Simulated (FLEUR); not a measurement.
# Collinear magnetic orders of FeClO with FLEUR, part 3 of 3

A self-consistent run ends on one state, which hangs on the start. Several orders of FeClO are started in FLEUR and their energies compared.

FLEUR MaX-R8.1; PBE with U = 4.5 eV on Fe d; all-electron FLAPW, Dirac cores, scalar-relativistic bands.

So far, largest spin moment in the muffin-tin sphere (μB): step 2 (run 1 (ferro ++)) 4.26; step 3 (run 2 (antiferro +-)) 4.22; step 4 (run 3 (antiferro q=(0,1/2,0) +-+-)) 4.18.

### 5. Order 4, typed as antiferro q=(1/2,0,0) +-+-

Reversing part of the moments tests the sign of the couplings between them.

This order needs a doubled cell of 12 atoms. The mesh is halved along the doubled vector, so that both cells sample the same points. The k list default-1 (kpts.xml, not shown) is a Γ-centred 4×6×4 mesh.

inp.xml reads:

```
<?xml version="1.0" encoding="UTF-8" standalone="no"?>
<fleurInput fleurInputVersion="0.39">
   <comment>
      FeClO
   </comment>
   <calculationSetup>
      <cutoffs Kmax="4.4" Gmax="13.2" GmaxXC="13.2" numbands="0"/>
      <scfLoop itmax="120" minDistance="0.0001" maxIterBroyd="15" imix="Anderson" alpha="0.05" precondParam="0.0" spinf="2.0" sdNocoIR="T"/>
      <coreElectrons ctail="T" frcor="F" kcrel="0" coretail_lmax="0"/>
      <xcFunctional name="pbe" relativisticCorrections="F"/>
      <magnetism jspins="2"/>
      <soc l_soc="F" theta="0.0" phi="0.0" spav="F"/>
      <expertModes spex="0" secvar="F"/>
      <geometryOptimization l_f="F" forcealpha="1.0" forcemix="BFGS" epsdisp="0.00001" epsforce="0.00001"/>
      <ldaU l_linMix="F" mixParam="0.05" spinf="1.0"/>
   </calculationSetup>
   <cell>
      <bzIntegration valenceElectrons="116.0" mode="hist" fermiSmearingEnergy="0.00183747">
         <kPointListSelection listName="default-1"/>
         <xi:include xmlns:xi="http://www.w3.org/2001/XInclude" href="kpts.xml"> </xi:include>
      </bzIntegration>
      <xi:include xmlns:xi="http://www.w3.org/2001/XInclude" href="sym.xml"> </xi:include>
      <bulkLattice scale="1.0">
         <bravaisMatrix>
            <row-1>   12.4797513268584002     0.0000000000000000     0.0000000000000000</row-1>
            <row-2>    0.0000000000000000     7.1431647509879994     0.0000000000000000</row-2>
            <row-3>    0.0000000000000000     0.0000000000000000    14.9609617284581979</row-3>
         </bravaisMatrix>
      </bulkLattice>
   </cell>
   <atomSpecies>
      <species name="Iron (Fe) 4.001" element="Fe" atomicNumber="26">
         <mtSphere radius="2.31" gridPoints="763" logIncrement="0.016"/>
         <atomicCutoffs lmax="8" lnonsphr="6"/>
         <electronConfig flipSpins="F">
            <coreConfig>(1s1/2) (2s1/2) (2p1/2) (2p3/2)</coreConfig>
            <valenceConfig>(3s1/2) (3p1/2) (3p3/2) (4s1/2) (3d3/2) (3d5/2)</valenceConfig>
            <stateOccupation state="(3d3/2)" spinUp="2.0" spinDown="0.4"/>
            <stateOccupation state="(3d5/2)" spinUp="3.0" spinDown="0.6"/>
         </electronConfig>
         <energyParameters s="4" p="4" d="3" f="4"/>
         <ldaU l="2" U="4.5" J="0.0" l_amf="F"/>
         <lo type="SCLO" l="0" n="3" eDeriv="0"/>
         <lo type="SCLO" l="1" n="3" eDeriv="0"/>
      </species>
      <species name="Iron (Fe) -4.001" element="Fe" atomicNumber="26">
         <mtSphere radius="2.31" gridPoints="763" logIncrement="0.016"/>
         <atomicCutoffs lmax="8" lnonsphr="6"/>
         <electronConfig flipSpins="F">
            <coreConfig>(1s1/2) (2s1/2) (2p1/2) (2p3/2)</coreConfig>
            <valenceConfig>(3s1/2) (3p1/2) (3p3/2) (4s1/2) (3d3/2) (3d5/2)</valenceConfig>
            <stateOccupation state="(3d3/2)" spinUp="0.4" spinDown="2.0"/>
            <stateOccupation state="(3d5/2)" spinUp="0.6" spinDown="3.0"/>
         </electronConfig>
         <energyParameters s="4" p="4" d="3" f="4"/>
         <ldaU l="2" U="4.5" J="0.0" l_amf="F"/>
         <lo type="SCLO" l="0" n="3" eDeriv="0"/>
         <lo type="SCLO" l="1" n="3" eDeriv="0"/>
      </species>
      <species name="Chlorine (Cl)" element="Cl" atomicNumber="17">
         <mtSphere radius="2.05" gridPoints="677" logIncrement="0.017"/>
         <atomicCutoffs lmax="8" lnonsphr="6"/>
         <electronConfig flipSpins="F">
            <coreConfig>(1s1/2) (2s1/2) (2p1/2) (2p3/2)</coreConfig>
            <valenceConfig>(3s1/2) (3p1/2) (3p3/2)</valenceConfig>
            <stateOccupation state="(3p1/2)" spinUp="0.833333" spinDown="0.833333"/>
            <stateOccupation state="(3p3/2)" spinUp="1.666667" spinDown="1.666667"/>
         </electronConfig>
         <energyParameters s="3" p="3" d="3" f="4"/>
      </species>
      <species name="Oxygen (O)" element="O" atomicNumber="8">
         <mtSphere radius="1.31" gridPoints="433" logIncrement="0.024"/>
         <atomicCutoffs lmax="6" lnonsphr="4"/>
         <electronConfig flipSpins="F">
            <coreConfig>(1s1/2)</coreConfig>
            <valenceConfig>(2s1/2) (2p1/2) (2p3/2)</valenceConfig>
            <stateOccupation state="(2p1/2)" spinUp="0.666667" spinDown="0.666667"/>
            <stateOccupation state="(2p3/2)" spinUp="1.333333" spinDown="1.333333"/>
         </electronConfig>
         <energyParameters s="2" p="2" d="3" f="4"/>
      </species>
   </atomSpecies>
   <atomGroups>
      <atomGroup species="Iron (Fe) 4.001">
         <relPos label="                   1">1.000/8.000 -1.000/4.000 .1156800000</relPos>
         <relPos label="                   3">-1.000/8.000 1.000/4.000 -.1156800000</relPos>
         <force calculate="T" relaxXYZ="TTT"/>
      </atomGroup>
      <atomGroup species="Iron (Fe) -4.001">
         <relPos label="                   2">-3.000/8.000 -1.000/4.000 .1156800000</relPos>
         <relPos label="                   4">3.000/8.000 1.000/4.000 -.1156800000</relPos>
         <force calculate="T" relaxXYZ="TTT"/>
      </atomGroup>
      <atomGroup species="Chlorine (Cl)">
         <relPos label="                   5">-1.000/8.000 -1.000/4.000 .3300300000</relPos>
         <relPos label="                   7">1.000/8.000 1.000/4.000 -.3300300000</relPos>
         <force calculate="T" relaxXYZ="TTT"/>
      </atomGroup>
      <atomGroup species="Chlorine (Cl)">
         <relPos label="                   6">3.000/8.000 -1.000/4.000 .3300300000</relPos>
         <relPos label="                   8">-3.000/8.000 1.000/4.000 -.3300300000</relPos>
         <force calculate="T" relaxXYZ="TTT"/>
      </atomGroup>
      <atomGroup species="Oxygen (O)">
         <relPos label="                   9">-1.000/8.000 -1.000/4.000 -.0483200000</relPos>
         <relPos label="                  11">1.000/8.000 1.000/4.000 .0483200000</relPos>
         <force calculate="T" relaxXYZ="TTT"/>
      </atomGroup>
      <atomGroup species="Oxygen (O)">
         <relPos label="                  10">3.000/8.000 -1.000/4.000 -.0483200000</relPos>
         <relPos label="                  12">-3.000/8.000 1.000/4.000 .0483200000</relPos>
         <force calculate="T" relaxXYZ="TTT"/>
      </atomGroup>
   </atomGroups>
   <output dos="F" band="F" slice="F">
      <bandDOS minEnergy="-.5*Htr" maxEnergy="0.5*Htr" sigma="0.015" storeEVData="T"/>
      <plotting iplot="0" polar="F">
         <plot TwoD="T" vec1="  1.0  0.0  0.0" vec2="  0.0  1.0  0.0" vec3="  0.0  0.0  1.0" zero="  0.0  0.0  0.0" file="plot"/>
      </plotting>
      <moessbauerParams electricFieldGradient="F" isomerShift="F" coreHyperfine="F" valenceHyperfine="F"/>
   </output>
</fleurInput>
```

crystal.txt reads:

```
FeClO
&input film=F cartesian=F /
6.60400000000  0.00000000000  0.00000000000
0.00000000000  3.78000000000  0.00000000000
0.00000000000  0.00000000000  7.91700000000
1.8897261246
1.0 1.0 1.0

12
26 0.25000000000  0.00000000000  0.11568000000 : 4.001
26 0.75000000000  0.00000000000  0.11568000000 : -4.001
26 0.00000000000  0.50000000000  0.88432000000 : 4.001
26 0.50000000000  0.50000000000  0.88432000000 : -4.001
17 0.00000000000  0.00000000000  0.33003000000
17 0.50000000000  0.00000000000  0.33003000000
17 0.25000000000  0.50000000000  0.66997000000
17 0.75000000000  0.50000000000  0.66997000000
8 0.00000000000  0.00000000000  0.95168000000
8 0.50000000000  0.00000000000  0.95168000000
8 0.25000000000  0.50000000000  0.04832000000
8 0.75000000000  0.50000000000  0.04832000000

&kpt div1=4 div2=6 div3=4 gamma=T /
```

Launch:

```
$ OMP_NUM_THREADS=1 inpgen -f crystal.txt > inpgen.log  # inp.xml is then edited as shown
$ OMP_NUM_THREADS=1 mpirun -n 4 fleur_MPI > fleur.log
```

The log of the run:

```text
[banner, memory and clock lines left out]
Welcome to FLEUR        (www.flapw.de)
      MaX-Release 8.1          (www.max-centre.eu)

 ========== k-point set info ==========
 Selected k-point list: default-1
 k-point list type: mesh
 4 x 6 x 4
 Number of k points: 40

 [... set-up left out ...]
 no density matrix found ... skipping LDA+U
 Reset of history
 Iteration:     1   Distance:      20.49049696 me/bohr^3
 Iteration:     2   Distance:      18.53578516 me/bohr^3
 Iteration:     3   Distance:      15.51077652 me/bohr^3
 Iteration:     4   Distance:       8.89574041 me/bohr^3
[...]
[... left out ...]
            <freeEnergy value="-7238.0496969020"/>
            <extrapolationTo0K value="-7238.0496969020"/>
         </totalEnergy>
         [... left out ...]
         <ldaUDensityMatrixConvergence>
            <distance spin="1" distance="0.000005"/>
            <distance spin="2" distance="0.000005"/>
         </ldaUDensityMatrixConvergence>
         <densityConvergence units="me/bohr^3">
            <chargeDensity spin="1" distance="0.0000433373"/>
            <chargeDensity spin="2" distance="0.0000433386"/>
            <overallChargeDensity distance="0.0000592791"/>
            <spinDensity distance="0.0000632353"/>
         </densityConvergence>
      </iteration>
```

Elapsed: 8.1 min, on 4 MPI ranks of AMD EPYC 9R45, shared host; peak memory 1.1 GiB.

This step gave:

```yaml
free_energy: -196957.3660 eV
program_s_band_gap_on_this_mesh_in_a_metal_only_a_level_spacing: 1.959 eV
magnetization: 0 μB
final_state: antiferromagnetic
largest_moment: 4.221 μB
```

It lies 46.4 meV a seeded atom under the first start, and its largest moment is 4.22 μB against 4.26 μB.

### 6. Order 5, typed as no spin polarisation

A spinless run shows what the cell costs with no moments; under a U that can hold a penalty on part-filled orbitals beside the lost exchange.

The k list default-1 (kpts.xml, not shown) is a Γ-centred 8×6×4 mesh.

inp.xml reads:

```
<?xml version="1.0" encoding="UTF-8" standalone="no"?>
<fleurInput fleurInputVersion="0.39">
   <comment>
      FeClO
   </comment>
   <calculationSetup>
      <cutoffs Kmax="4.4" Gmax="13.2" GmaxXC="13.2" numbands="0"/>
      <scfLoop itmax="120" minDistance="0.0001" maxIterBroyd="15" imix="Anderson" alpha="0.05" precondParam="0.0" spinf="2.0" sdNocoIR="T"/>
      <coreElectrons ctail="T" frcor="F" kcrel="0" coretail_lmax="0"/>
      <xcFunctional name="pbe" relativisticCorrections="F"/>
      <magnetism jspins="1"/>
      <soc l_soc="F" theta="0.0" phi="0.0" spav="F"/>
      <expertModes spex="0" secvar="F"/>
      <geometryOptimization l_f="F" forcealpha="1.0" forcemix="BFGS" epsdisp="0.00001" epsforce="0.00001"/>
      <ldaU l_linMix="F" mixParam="0.05" spinf="1.0"/>
   </calculationSetup>
   <cell>
      <bzIntegration valenceElectrons="58.0" mode="hist" fermiSmearingEnergy="0.00183747">
         <kPointListSelection listName="default-1"/>
         <xi:include xmlns:xi="http://www.w3.org/2001/XInclude" href="kpts.xml"> </xi:include>
      </bzIntegration>
      <xi:include xmlns:xi="http://www.w3.org/2001/XInclude" href="sym.xml"> </xi:include>
      <bulkLattice scale="1.0">
         <bravaisMatrix>
            <row-1>    6.2398756634292001     0.0000000000000000     0.0000000000000000</row-1>
            <row-2>    0.0000000000000000     7.1431647509879994     0.0000000000000000</row-2>
            <row-3>    0.0000000000000000     0.0000000000000000    14.9609617284581979</row-3>
         </bravaisMatrix>
      </bulkLattice>
   </cell>
   <atomSpecies>
      <species name="Iron (Fe)" element="Fe" atomicNumber="26">
         <mtSphere radius="2.31" gridPoints="763" logIncrement="0.016"/>
         <atomicCutoffs lmax="8" lnonsphr="6"/>
         <electronConfig flipSpins="F">
            <coreConfig>(1s1/2) (2s1/2) (2p1/2) (2p3/2)</coreConfig>
            <valenceConfig>(3s1/2) (3p1/2) (3p3/2) (4s1/2) (3d3/2) (3d5/2)</valenceConfig>
            <stateOccupation state="(3d3/2)" spinUp="1.200000" spinDown="1.200000"/>
            <stateOccupation state="(3d5/2)" spinUp="1.800000" spinDown="1.800000"/>
         </electronConfig>
         <energyParameters s="4" p="4" d="3" f="4"/>
         <ldaU l="2" U="4.5" J="0.0" l_amf="F"/>
         <lo type="SCLO" l="0" n="3" eDeriv="0"/>
         <lo type="SCLO" l="1" n="3" eDeriv="0"/>
      </species>
      <species name="Chlorine (Cl)" element="Cl" atomicNumber="17">
         <mtSphere radius="2.05" gridPoints="677" logIncrement="0.017"/>
         <atomicCutoffs lmax="8" lnonsphr="6"/>
         <electronConfig flipSpins="F">
            <coreConfig>(1s1/2) (2s1/2) (2p1/2) (2p3/2)</coreConfig>
            <valenceConfig>(3s1/2) (3p1/2) (3p3/2)</valenceConfig>
            <stateOccupation state="(3p1/2)" spinUp="0.833333" spinDown="0.833333"/>
            <stateOccupation state="(3p3/2)" spinUp="1.666667" spinDown="1.666667"/>
         </electronConfig>
         <energyParameters s="3" p="3" d="3" f="4"/>
      </species>
      <species name="Oxygen (O)" element="O" atomicNumber="8">
         <mtSphere radius="1.31" gridPoints="433" logIncrement="0.024"/>
         <atomicCutoffs lmax="6" lnonsphr="4"/>
         <electronConfig flipSpins="F">
            <coreConfig>(1s1/2)</coreConfig>
            <valenceConfig>(2s1/2) (2p1/2) (2p3/2)</valenceConfig>
            <stateOccupation state="(2p1/2)" spinUp="0.666667" spinDown="0.666667"/>
            <stateOccupation state="(2p3/2)" spinUp="1.333333" spinDown="1.333333"/>
         </electronConfig>
         <energyParameters s="2" p="2" d="3" f="4"/>
      </species>
   </atomSpecies>
   <atomGroups>
      <atomGroup species="Iron (Fe)">
         <relPos label="                   1">1.000/4.000 -1.000/4.000 .1156800000</relPos>
         <relPos label="                   2">-1.000/4.000 1.000/4.000 -.1156800000</relPos>
         <force calculate="T" relaxXYZ="TTT"/>
      </atomGroup>
      <atomGroup species="Chlorine (Cl)">
         <relPos label="                   3">-1.000/4.000 -1.000/4.000 .3300300000</relPos>
         <relPos label="                   4">1.000/4.000 1.000/4.000 -.3300300000</relPos>
         <force calculate="T" relaxXYZ="TTT"/>
      </atomGroup>
      <atomGroup species="Oxygen (O)">
         <relPos label="                   5">-1.000/4.000 -1.000/4.000 -.0483200000</relPos>
         <relPos label="                   6">1.000/4.000 1.000/4.000 .0483200000</relPos>
         <force calculate="T" relaxXYZ="TTT"/>
      </atomGroup>
   </atomGroups>
   <output dos="F" band="F" slice="F">
      <bandDOS minEnergy="-.5*Htr" maxEnergy="0.5*Htr" sigma="0.015" storeEVData="T"/>
      <plotting iplot="0" polar="F">
         <plot TwoD="T" vec1="  1.0  0.0  0.0" vec2="  0.0  1.0  0.0" vec3="  0.0  0.0  1.0" zero="  0.0  0.0  0.0" file="plot"/>
      </plotting>
      <moessbauerParams electricFieldGradient="F" isomerShift="F" coreHyperfine="F" valenceHyperfine="F"/>
   </output>
</fleurInput>
```

crystal.txt reads:

```
FeClO
&input film=F cartesian=F /
3.30200000000  0.00000000000  0.00000000000
0.00000000000  3.78000000000  0.00000000000
0.00000000000  0.00000000000  7.91700000000
1.8897261246
1.0 1.0 1.0

6
26 0.50000000000  0.00000000000  0.11568000000
26 0.00000000000  0.50000000000  0.88432000000
17 0.00000000000  0.00000000000  0.33003000000
17 0.50000000000  0.50000000000  0.66997000000
8 0.00000000000  0.00000000000  0.95168000000
8 0.50000000000  0.50000000000  0.04832000000

&kpt div1=8 div2=6 div3=4 gamma=T /
```

The log of the run:

```text
[banner, memory and clock lines left out]
Welcome to FLEUR        (www.flapw.de)
      MaX-Release 8.1          (www.max-centre.eu)

 ========== k-point set info ==========
 Selected k-point list: default-1
 k-point list type: mesh
 8 x 6 x 4
 Number of k points: 60

 [... set-up left out ...]
 no density matrix found ... skipping LDA+U
 Reset of history
 Iteration:     1   Distance:      27.86576873 me/bohr^3
 Iteration:     2   Distance:      32.66437386 me/bohr^3
 Iteration:     3   Distance:      30.66735287 me/bohr^3
 Iteration:     4   Distance:      24.60348419 me/bohr^3
[...]
<sumOfEigenvalues value="    -2079.5162309786">
               <coreElectrons value="-2042.0027001481"/>
               <valenceElectrons value="-37.5135308306"/>
            </sumOfEigenvalues>
         [... left out ...]
            <freeEnergy value="-3618.8307885248"/>
            <extrapolationTo0K value="-3618.8299209306"/>
         </totalEnergy>
         [... left out ...]
         <ldaUDensityMatrixConvergence>
            <distance spin="1" distance="0.000001"/>
         </ldaUDensityMatrixConvergence>
         <densityConvergence units="me/bohr^3">
            <chargeDensity spin="1" distance="0.0000113624"/>
         </densityConvergence>
      </iteration>
```

The job ended after 75 s (4 MPI ranks; peak memory 0.42 GiB; 5 min of CPU time).

Numbers from this step:

```yaml
free_energy: -98473.4023 eV
program_s_band_gap_on_this_mesh_in_a_metal_only_a_level_spacing: 8.74e-5 eV
final_state: non-magnetic (no spin polarisation)
```

It lies 2594 meV a seeded atom over the first start.

### 7. Ranking

Free energies are divided by the number of seeded atoms, so that cells of unlike size compare. Wavevectors q in the names are fractions of the primitive cell's reciprocal vectors.

Orders:

| start | final state | typed order kept | energy over the lowest (meV a seeded atom) | largest sphere moment (μB) | net moment (μB a primitive cell) | mesh matched | CPU time (s) |
| --- | --- | --- | --- | --- | --- | --- | --- |
| ferro ++ | ferromagnetic | yes | 130.1 | 4.26 | 10 | yes | 463.6 |
| antiferro +- | antiferromagnetic | yes | 80.98 | 4.217 | 0 | yes | 1157 |
| antiferro q=(0,1/2,0) +-+- | antiferromagnetic | yes | 0 | 4.177 | 0 | yes | 1829 |
| antiferro q=(1/2,0,0) +-+- | antiferromagnetic | yes | 83.7 | 4.221 | 0 | yes | 1939 |
| no spin polarisation | non-magnetic | - | 2724 | 0 | 0 | yes | 298.4 |

### 8. What came out

```
lowest state found                                                       : antiferromagnetic (typed antiferro q=(0,1/2,0) +-+-)
largest site spin moment                                                 : 4.18 μB
next finished state                                                      : antiferromagnetic, 81.0 meV a seeded atom higher
spinless run over the lowest (under a U no clean measure of the moments) : 2724 meV a seeded atom
```

The lowest state found is antiferromagnetic, reached from the start antiferro q=(0,1/2,0) +-+-, with moments up to 4.18 μB. The next finished state costs 81 meV a seeded atom. Under a U a spinless run can be left with part-filled orbitals, which the U penalises, or fall into a low-spin state, so its energy is no clean measure of what the moments gain. Only 5 starts were tried; other patterns of signs, canted and longer-period orders were not.

[Logs and program files are shortened in this print: banners, set-up blocks, solver, clock and traceback lines can be left out without a mark of their own.]

[Logs are printed without paths, hosts, clocks, repeated set-up lines and the standing remarks that a program may print on its own settings, such as how far it seeks lower states.]

[Hosts, paths, dates, database ids (printed as entryN), source tags and the programs' standing remarks are cut or masked in the printed files.]

[Where a cell is said to come from a database of computed structures, the database is the Materials Project.]
